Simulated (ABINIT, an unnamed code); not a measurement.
# K2Se (Fm-3m): bands and cutoff in G0W0 with ABINIT, part 2 of 2

What does each rung of G0W0 on K2Se (Fm-3m) buy?

ABINIT 10.8.3; LDA and many-body steps on it, plane waves. Known limits of the many-body steps: not at the basis limit; no spin-orbit coupling; coarse k mesh.

So far. Step 3 (Screening, 2×2×2 mesh, 43 bands, screening to 62.6 eV): Local fields lower ε∞ by 19 %. On a Γ-centred mesh this coarse the value itself is usually too large, while a short band sum pulls it down. Step 4 (43 bands, 62.6 eV): The gap on the mesh goes from 1.90 eV to 2.95 eV, a correction of +1.06 eV.

## Step 6: 95 bands, 114.3 eV

This step: G0W0 on LDA, plane waves, norm-conserving pseudopotentials.

File run.abi:

```
acell 3*1.0 Angstrom
rprim 
  0.000000000000 3.838000000000 3.838000000000
  3.838000000000 0.000000000000 3.838000000000
  3.838000000000 3.838000000000 0.000000000000
ntypat 2
znucl 19 34
natom 3
typat 1 1 2
xred 
  0.250000000000 0.250000000000 0.250000000000
  0.750000000000 0.750000000000 0.750000000000
  0.000000000000 0.000000000000 0.000000000000
pp_dirpath "pseudos"
pseudos "K.upf, Se.upf"
ecut 48
ngkpt 2 2 2
nshiftk 1
shiftk 0 0 0
kptopt 1
chksymbreak 0
istwfk *1
occopt 1
irdwfk 1
optdriver 4
nband 95
gwcalctyp 0
ecutsigx 48
symsigma 1
nkptgw 2
kptgw 
  0.5000000000 0.5000000000 0.0000000000
  0.0000000000 0.0000000000 0.0000000000
bdgw 
  20 23
  19 24
ecuteps 4.2
irdscr 1
ppmodel 1
indata_prefix "in"
outdata_prefix "out"
tmpdata_prefix "tmp"
```

Run with:

```
> OMP_NUM_THREADS=1 mpirun -n 4 abinit run.abi > log
```

Numbers of over 12 decimals in the logs are rounded to 6 here.

Log:

```text
.Version 10.8.3 of ABINIT. v10.8.2 released Aug 2026.

 Symmetries : space group Fm -3 m (#225); Bravais cF (face-center cubic)
[... echo of the input left out ...]
== DATASET  1 ==================================================================
-   mpi_nproc: 4, omp_nthreads: 1 (-1 if OMP is not activated)

--- !DatasetInfo
iteration_state: {dtset: 1, }
dimensions: {natom: 3, nkpt: 3, mband: 95, nsppol: 1, nspinor: 1, nspden: 1, mpw: 12150, }
cutoff_energies: {ecut:  48.0, pawecutdg:  -1.0, }
electrons: {nelect:   4.20000000E+01, charge:   0.00000000E+00, occopt:   1.00000000E+00, tsmear:   1.00000000E-02, }

 SIGMA: Calculation of the GW corrections

 Based on a program developped by R.W. Godby, V. Olevano, G. Onida, and L. Reining.
 Incorporated in ABINIT by V. Olevano, G.-M. Rignanese, and M. Torrent.
.Using double precision arithmetic ; gwpc =  8

[... cell and pseudopotentials left out ...]
--------------------------------------------------------------------------------

 ==== K-mesh for the wavefunctions ====
 Number of points in the irreducible wedge :     3
[... list of points left out ...]
 Together with 48 symmetry operations and time-reversal symmetry
 yields     8 points in the full Brillouin Zone.

 ==== Q-mesh for screening function ====
 Number of points in the irreducible wedge :     3
[... list of points left out ...]
 Together with 48 symmetry operations and time-reversal symmetry
 yields     8 points in the full Brillouin Zone.

 vcoul_init : cutoff-mode = AUXILIARY_FUNCTION
 q-points for optical limit:   1
     1)      0.000010    0.000020    0.000030
 setmesh: FFT mesh size selected  =    64x   64x   64
          total number of points  =       262144

 Number of electrons calculated from density =   42.0000; Expected =   42.0000
[...]
number of omega for Sigma on real axis              0
 max omega for Sigma on real axis  [eV]           0.00
 zcut for avoiding poles [eV]                     0.10

 EPSILON^-1 parameters (SCR file):
 dimension of the eps^-1 matrix on file            331
 dimension of the eps^-1 matrix used               331
 number of plane-waves for wavefunctions         12039
 number of bands                                    95
 number of q-points in IBZ                           3
 number of frequencies                               2
 number of real frequencies                          1
 number of imag frequencies                          1

 matrix elements of self-energy operator (all in [eV])

 Perturbative Calculation

--- !SelfEnergy_ee
iteration_state: {dtset: 1, }
kpoint     : [   0.500,    0.500,    0.000, ]
spin       : 1
KS_gap     :    3.186
QP_gap     :    4.255
Delta_QP_KS:    1.068
data: !SigmaeeData |
     Band     E0 <VxcDFT>   SigX SigC(E0)      Z dSigC/dE  Sig(E)    E-E0       E
       20   1.333 -12.865 -15.166   1.894   0.794  -0.260 -13.188  -0.323   1.009
       21   1.333 -12.865 -15.166   1.894   0.794  -0.260 -13.188  -0.323   1.009
       22   4.519  -6.138  -2.411  -2.839   0.838  -0.193  -5.393   0.745   5.264
[...]
--- !SelfEnergy_ee
iteration_state: {dtset: 1, }
kpoint     : [   0.000,    0.000,    0.000, ]
spin       : 1
KS_gap     :    2.037
QP_gap     :    3.217
Delta_QP_KS:    1.180
data: !SigmaeeData |
     Band     E0 <VxcDFT>   SigX SigC(E0)      Z dSigC/dE  Sig(E)    E-E0       E
[...]
23   6.490  -8.961  -3.837  -3.052   0.830  -0.205  -7.242   1.719   8.209
       24   6.490  -8.961  -3.837  -3.052   0.830  -0.205  -7.242   1.719   8.209

== END DATASET(S) ==============================================================
================================================================================

 -outvars: echo values of variables after computation  --------
           etotal      0.0000000000E+00
            nband          95
             nkpt           3
          spgroup         225
 [... the other variables as echoed above ...]

 Calculation completed.
```

This step gave:

| Property | Result |
| --- | --- |
| G0W0 gap on the points computed | 3.105 eV |
| starting gap on the mesh | 1.896 eV |
| k of the valence top | 0.5, 0.5, 0 |
| k of the conduction bottom | 0, 0, 0 |
| Z at the valence top | 0.794 |
| Z at the conduction bottom | 0.836 |
| least direct G0W0 gap on the computed points | 3.217 eV |

Against G0W0 in ABINIT (2×2×2 mesh, 43 bands, screening to 62.6 eV, Godby-Needs plasmon pole), the gap moves by +0.153 eV.

## Step 7: Screening, 2×2×2 mesh, 204 bands, screening to 176.9 eV

This step: RPA screening on LDA, plane waves, norm-conserving pseudopotentials.

Edit run.abi of step 6 so:

```diff
@@ -24,17 +24,8 @@
 irdwfk 1
-optdriver 4
-nband 95
-gwcalctyp 0
-ecutsigx 48
-symsigma 1
-nkptgw 2
-kptgw 
-  0.5000000000 0.5000000000 0.0000000000
-  0.0000000000 0.0000000000 0.0000000000
-bdgw 
-  20 23
-  19 24
-ecuteps 4.2
-irdscr 1
-ppmodel 1
+optdriver 3
+nband 204
+ecuteps 6.5
+inclvkb 2
+awtr 1
+symchi 1
 indata_prefix "in"
```

Log:

```text
.Version 10.8.3 of ABINIT. v10.8.2 released Aug 2026.

 Symmetries : space group Fm -3 m (#225); Bravais cF (face-center cubic)
[... echo of the input left out ...]
== DATASET  1 ==================================================================
-   mpi_nproc: 4, omp_nthreads: 1 (-1 if OMP is not activated)

--- !DatasetInfo
iteration_state: {dtset: 1, }
dimensions: {natom: 3, nkpt: 3, mband: 204, nsppol: 1, nspinor: 1, nspden: 1, mpw: 12150, }
cutoff_energies: {ecut:  48.0, pawecutdg:  -1.0, }
[...]
--------------------------------------------------------------------------------
[... chi0 elements left out ...]
 For q-point:  0.000010 0.000020 0.000030
  dielectric constant =   4.5438
  dielectric constant without local fields =   5.5655

  Average fulfillment of the sum rule on Im[epsilon] for q-point    1 :     49.45  [%]
[... wings left out ...]
  q-point number  2        q = ( 0.500000, 0.000000, 0.000000) [r.l.u.]
--------------------------------------------------------------------------------
[... chi0 elements left out ...]
  Average fulfillment of the sum rule on Im[epsilon] for q-point    2 :     51.91  [%]

 [... 1 further q-points ...]
```

This step gave:

```
ε∞ with local fields, on this mesh, along the program's q direction : 4.544
the same without local fields                                       : 5.566
plasma frequency                                                    : 22.63 eV
plane waves in the screening matrix                                 : 609
```

## Step 8: 204 bands, 176.9 eV

This step: G0W0 on LDA, plane waves, norm-conserving pseudopotentials.

Edit run.abi of step 7 so:

```diff
@@ -24,8 +24,17 @@
 irdwfk 1
-optdriver 3
+optdriver 4
 nband 204
+gwcalctyp 0
+ecutsigx 48
+symsigma 1
+nkptgw 2
+kptgw 
+  0.5000000000 0.5000000000 0.0000000000
+  0.0000000000 0.0000000000 0.0000000000
+bdgw 
+  20 23
+  19 24
 ecuteps 6.5
-inclvkb 2
-awtr 1
-symchi 1
+irdscr 1
+ppmodel 1
 indata_prefix "in"
```

Log:

```text
.Version 10.8.3 of ABINIT. v10.8.2 released Aug 2026.

 Symmetries : space group Fm -3 m (#225); Bravais cF (face-center cubic)
[... echo of the input left out ...]
== DATASET  1 ==================================================================
-   mpi_nproc: 4, omp_nthreads: 1 (-1 if OMP is not activated)

--- !DatasetInfo
iteration_state: {dtset: 1, }
dimensions: {natom: 3, nkpt: 3, mband: 204, nsppol: 1, nspinor: 1, nspden: 1, mpw: 12150, }
cutoff_energies: {ecut:  48.0, pawecutdg:  -1.0, }
[...]
Band     E0 <VxcDFT>   SigX SigC(E0)      Z dSigC/dE  Sig(E)    E-E0       E
[...]
23   6.490  -8.961  -3.837  -3.327   0.826  -0.211  -7.477   1.484   7.974
       24   6.490  -8.961  -3.837  -3.327   0.826  -0.211  -7.477   1.484   7.974

== END DATASET(S) ==============================================================
================================================================================

 -outvars: echo values of variables after computation  --------
           etotal      0.0000000000E+00
            nband         204
             nkpt           3
          spgroup         225
 [... the other variables as echoed above ...]

 Calculation completed.
```

Numbers from this step:

```
G0W0 gap on the points computed              : 3.277 eV
starting gap on the mesh                     : 1.896 eV
k of the valence top                         : 0.5, 0.5, 0
k of the conduction bottom                   : 0, 0, 0
least direct G0W0 gap on the computed points : 3.383 eV
```

Against G0W0 in ABINIT (2×2×2 mesh, 95 bands, screening to 114.3 eV, Godby-Needs plasmon pole), the gap moves by +0.172 eV.

## Step 9: Side by side

```tsv
run	mesh	bands	screening cutoff (eV)	DFT gap (eV)	gap on the mesh (eV)	direct (eV)	ε∞ used
43 bands, 62.6 eV	2×2×2	43	62.6	1.896	2.952	3.074	4.50
95 bands, 114.3 eV	2×2×2	95	114.3	1.896	3.105	3.217	4.53
204 bands, 176.9 eV	2×2×2	204	176.9	1.896	3.277	3.383	4.54
```

## Step 10: Outcome

| Property | Result |
| --- | --- |
| 43 bands, 62.6 eV | 2.952 eV |
| 95 bands, 114.3 eV | 3.105 eV |
| 204 bands, 176.9 eV | 3.277 eV |
| known limits | not at the basis limit; no spin-orbit coupling; coarse k mesh |

**Reading.** From the first rung to the last the gap moves by +0.33 eV. The steps are not yet shrinking, so no limit is drawn. In the G0W0 runs levels were corrected at 2 k points alone, so a gap called «on the mesh» is the least over those, and an edge elsewhere would be missed. The 2×2×2 mesh is coarse for this cell, which bears on the long-range parts of exchange and screening. The many-body steps are scalar-relativistic: spin-orbit coupling is not in them.

[Paths, hosts, dates, memory and timing lines, banners, echoed tables and standing remarks are left out of the program output.]

[Logs are printed without paths, hosts, clocks, repeated set-up lines and the standing remarks that a program may print on its own settings, such as how far it seeks lower states.]

[Runs of the session that timed out or met a known fault of the program may be left out.]

[Hosts, paths, dates, database ids (printed as entryN), source tags and the programs' standing remarks are cut or masked in the printed files.]

[G0W0 gaps are taken among the corrected bands and points alone; a level outside them can change the order at an edge.]

[Where the unnamed code stands beside ABINIT at settings called matched, ABINIT's density can come from a denser mesh and the files from another edition; pairs whose starting gaps differed by over 0.03 eV were left out, so agreement reads better than it is.]
